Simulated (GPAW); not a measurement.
# Bands by layer and vacuum level of monolayer Nb2CS2, part 3 of 3

Aim: the bands that angle-resolved photoemission would see on monolayer Nb2CS2, and the vacuum level.

GPAW 26.7.0; DFT, LDA, PAW datasets of GPAW, plane waves, scalar-relativistic.

So far, work function, upper face (eV): step 3 (relaxation) 6.13; step 4 (bands by layer) 5.83; step 5 (core holes) 5.83.

## 6. Before relaxation

System of this step: Nb2CS2. The cell holds 5 atoms: 2 S, 2 Nb and 1 C. Cell: a = 3.274 Å, b = 3.274 Å, c = 20.263 Å, α = 90.0°, β = 90.0°, γ = 120.0°. It derives from Nb2CS2. How the cell was made: sheets cut from a layered crystal; 1 sheet. Regions: L1, 1 atom (1 S); L2, 1 atom (1 Nb); L3, 1 atom (1 C); in, 1 atom (1 Nb); rest, 1 atom (1 S). Vacuum lies along c.

The unrelaxed cell shows how much of the result comes from relaxation.

run.py reads:

```python
import json
import numpy as np
from ase import Atoms
from ase.parallel import paropen
from gpaw import GPAW, PW, FermiDirac, Mixer, MixerDif, setup_paths

atoms = Atoms(['S', 'Nb', 'C', 'Nb', 'S'],
              cell=[[3.274, 0.0, 0.0], [-1.637, 2.835367, 0.0], [0.0, 0.0, 20.262767]],
              scaled_positions=[[0.333333, 0.666667, 0.629863], [0.0, 0.0, 0.551107], [0.666667, 0.333333, 0.5], [0.333333, 0.666667, 0.448893], [0.0, 0.0, 0.370137]],
              pbc=(True, True, True))
params = dict(mode=PW(500),
              xc='LDA',
              kpts={'size': (12, 12, 1), 'gamma': True},
              occupations=FermiDirac(0.02),
              nbands=-8,
              maxiter=200,
              txt='gs.txt',
              mixer=Mixer(0.05, 8, 80))
atoms.calc = calc = GPAW(**params)
atoms.get_potential_energy()
ef = calc.get_fermi_level()
nk, ns = len(calc.get_ibz_k_points()), calc.get_number_of_spins()
out = dict(free=atoms.get_potential_energy(force_consistent=True), ef=ef, nel=calc.get_number_of_electrons(), cell=atoms.cell[:], frac=atoms.get_scaled_positions(wrap=False),
           eig=[[calc.get_eigenvalues(k, s) for k in range(nk)] for s in range(ns)], forces=atoms.get_forces(apply_constraint=False))
out['v'] = calc.get_electrostatic_potential().mean(axis=(0, 1))
out['site_potential'] = calc.get_atomic_electrostatic_potentials()
dos = calc.dos(shift_fermi_level=False)
e = ef + np.arange(-30, 12, 0.05)
out['e'], out['dos'] = e - ef, dos.raw_dos(e, width=0.12)
kpts = [[0.333333, 0.333333, 0.0], [0.316667, 0.316667, 0.0], [0.3, 0.3, 0.0], [0.283333, 0.283333, 0.0], ..., [0.35, 0.3, 0.0]]  # list cut here
bands = calc.fixed_density(kpts=kpts, symmetry='off', txt='bands.txt', convergence={'bands': -2})
out['band_e'] = [[bands.get_eigenvalues(k, s) for k in range(len(kpts))] for s in range(ns)]
bands.write('bands.gpw', mode='all')
with paropen('out.json', 'w') as f:
    json.dump(out, f, default=lambda a: a.tolist())
```

Launch:

```bash
OMP_NUM_THREADS=1 mpirun -n 4 gpaw python run.py > run.log
```

The job ended after 1.9 min (4 MPI ranks of Arm Neoverse V2, shared host; 7.5 min of CPU time).

This step gave:

```
free energy               : -46.79 eV
Fermi energy              : -0.03359 eV
work function, upper face : 6.167 eV
work function, lower face : 6.167 eV
DOS at the Fermi level    : 1.467 states/eV/cell
```

A(k,E), total over k along the path and E. Zero: Fermi level.

Ten even steps from '0' (0.0 eV⁻¹) to '9' (6.8 eV⁻¹), each cell a mean:
```
444333476321012333455455434444
000122213445454433211111110000
000222210012221100001222220000
011000012100000012221222223200
210000000122112210122000000242
532100000112222222100000000014
012322112223332000000000000110
000012332210001200000000001100
000000002222322231111112220000
000001232345555446653321100000
000234224544443443223456542000
123333443331013322331111134421
975442012212221211012100001479
233210122000000021101344443332
001223320000000002222233346410
344443210000000000366422221243
642233222211111223311223222236
122222343233333322110000000121
000000002200000121112100001100
000000000012222100000122210000
000000000000000000000000000000
000000000000000000000000000000
```
Columns: k along the path (Å⁻¹) from 0 to 3.03; rows upwards: E (eV) from -7.7 to 3.24.

Peaks of A(k,E) at the labelled points: for each region the eleven nearest the zero at most, each over 6 % of that point's highest, and the highest may be left out; weight and spread sum the levels within three half widths or 0.3 eV, so near peaks share levels. Peaks of the spectral function, the first 40 of 74 rows:

| point | weight on | E (eV) | A (1/eV) | weight near the peak | rms spread of levels (eV) |
| --- | --- | --- | --- | --- | --- |
| K | total | -5.06 | 6.996 | 3 | 0.129 |
| K | total | -4.76 | 5.812 | 4 | 0.165 |
| K | total | -3.12 | 11.03 | 5 | 0.092 |
| K | total | -2.96 | 8.671 | 5 | 0.092 |
| K | total | 0.6 | 7.008 | 3 | 0.092 |
| K | total | 3.14 | 6.413 | 2 | 0 |
| K | top | -5.06 | 1.344 | 0.789 | 0.136 |
| K | top | -4.74 | 2.367 | 0.868 | 0.048 |
| K | top | -3.12 | 3.724 | 1.817 | 0.093 |
| K | top | -2.96 | 3.425 | 1.817 | 0.093 |
| K | top | 0.6 | 1.668 | 0.758 | 0.096 |
| K | top | 0.76 | 1.275 | 0.758 | 0.096 |
| K | top | 3.14 | 1.759 | 0.546 | 0 |
| K | middle | -5.06 | 4.309 | 1.421 | 0.068 |
| K | middle | -3.12 | 3.581 | 1.366 | 0.079 |
| K | middle | 0.58 | 3.684 | 1.484 | 0.087 |
| K | middle | 3.14 | 2.896 | 0.908 | 0 |
| Γ | total | -6.56 | 3.212 | 1 | 0 |
| Γ | total | -5.36 | 6.393 | 2 | 0 |
| Γ | total | -2.98 | 3.287 | 1 | 0 |
| Γ | total | -1.84 | 6.938 | 3 | 0.133 |
| Γ | total | -1.56 | 4.436 | 3 | 0.133 |
| Γ | total | -1.22 | 6.811 | 2 | 0 |
| Γ | total | 0.22 | 6.489 | 2 | 0 |
| Γ | total | 0.76 | 3.434 | 1 | 0 |
| Γ | total | 2.32 | 7.598 | 3 | 0.063 |
| Γ | top | -6.56 | 0.731 | 0.228 | 0 |
| Γ | top | -5.36 | 0.771 | 0.239 | 0 |
| Γ | top | -2.98 | 1.442 | 0.443 | 0 |
| Γ | top | -1.84 | 2.61 | 1.164 | 0.135 |
| Γ | top | -1.56 | 1.711 | 1.164 | 0.135 |
| Γ | top | -1.22 | 1.771 | 0.5 | 0 |
| Γ | top | 0.22 | 2.784 | 0.867 | 0 |
| Γ | top | 0.76 | 0.952 | 0.266 | 0 |
| Γ | top | 2.3 | 2.35 | 0.87 | 0.058 |
| Γ | middle | -6.56 | 1.75 | 0.543 | 0 |
| Γ | middle | -5.36 | 4.85 | 1.522 | 0 |
| Γ | middle | -2.98 | 0.403 | 0.115 | 0 |
| Γ | middle | -1.84 | 1.717 | 0.672 | 0.126 |
| Γ | middle | -1.56 | 1.013 | 0.672 | 0.126 |

The planar mean, electrostatic potential oscillates, so the rows of the table below give means over windows of 1.54 Å about each position, cut where the curve ends. Its maxima inside the range that stand out by 2 % of the span (Å: eV): 8.2: -5.05, 9.7: -11.5, 10.5: -11.5, 12.1: -5.05. Its minima: 7.5: -17.1, 9.1: -21.1, 10.1: -13.8, 11.2: -21.1, 12.7: -17.1.

From the Fermi level. Table of planar mean, electrostatic potential by z; means over each step:

| z (Å) | planar mean, electrostatic potential (eV) |
| --- | --- |
| 0.77 | 6.17 |
| 2.31 | 6.17 |
| 3.85 | 6.17 |
| 5.39 | 6.02 |
| 6.93 | -4.16 |
| 8.47 | -12.0 |
| 10.01 | -13.6 |
| 11.55 | -13.1 |
| 13.09 | -6.64 |
| 14.63 | 5.85 |
| 16.17 | 6.16 |
| 17.71 | 6.17 |
| 19.25 | 6.17 |

The DOS has structure finer than the step of the table below, so its rows give means over 0.5 eV, whole bins alone (the curve runs from -14.9 to 3.1 eV). Peaks (eV: height): -12.20: 4.56, -10.90: 5.55, -5.50: 3.91, -4.80: 4.55, -4.40: 5.45, -2.20: 5.47, 2.80: 8.87.

DOS against E, zero at the Fermi level; means over each step:

| E (eV) | DOS (states/eV/cell) |
| --- | --- |
| -14.5 | 0 |
| -14.0 | 0.0130 |
| -13.5 | 0.407 |
| -13.0 | 1.24 |
| -12.5 | 2.80 |
| -12.0 | 3.46 |
| -11.5 | 0.0887 |
| -11.0 | 2.93 |
| -10.5 | 1.06 |
| -10.0 | 1.5e-4 |
| -9.5 | 0 |
| -9.0 | 0 |
| -8.5 | 0 |
| -8.0 | 0 |
| -7.5 | 0 |
| -7.0 | 0.00625 |
| -6.5 | 0.733 |
| -6.0 | 1.60 |
| -5.5 | 2.66 |
| -5.0 | 3.76 |
| -4.5 | 4.48 |
| -4.0 | 3.79 |
| -3.5 | 3.04 |
| -3.0 | 3.10 |
| -2.5 | 4.63 |
| -2.0 | 4.77 |
| -1.5 | 3.17 |
| -1.0 | 2.12 |
| -0.5 | 1.47 |
| 0.0 | 1.40 |
| 0.5 | 1.57 |
| 1.0 | 1.41 |
| 1.5 | 1.92 |
| 2.0 | 2.23 |
| 2.5 | 2.16 |

Side by side:

| quantity | this run | base run | difference |
| --- | --- | --- | --- |
| work function, upper face (eV) | 6.1672 | 5.8343 | 0.333 |
| work function, lower face (eV) | 6.1672 | 5.8343 | 0.333 |
| DOS at the Fermi level (states/eV/cell) | 1.467 | 2.492 | -1.02 |

One result that differs is the work function, upper face, 6.17 eV against 5.83 eV.

## 7. Summary of results

```json
{"work function": "5.83 eV"}
```

What this shows: The Fermi level of monolayer Nb2CS2 lies 5.83 eV below the vacuum. With the starting positions, the work function moves from 5.83 to 6.17 eV. The run has no spin polarisation and ends without a clear gap; magnetic or distorted states weren't searched for. The k-mesh is coarse for a metal, so the DOS at the Fermi level and fine peaks carry mesh artefacts. The in-plane lattice is the parent's, not this functional's own. Small or evenly spaced maxima in the DOS and spectra can be ripples of the k-mesh.

[Logs are printed without paths, hosts, clocks, repeated set-up lines and the standing remarks that a program may print on its own settings, such as how far it seeks lower states.]

[Hosts, paths, dates, database ids (printed as entryN), source tags and the programs' standing remarks are cut or masked in the printed files.]

[Maps of the electrostatic potential energy from the unnamed code leave out the sawtooth potential of an applied field or a dipole correction, so their vacuum need not be flat; work functions include it.]
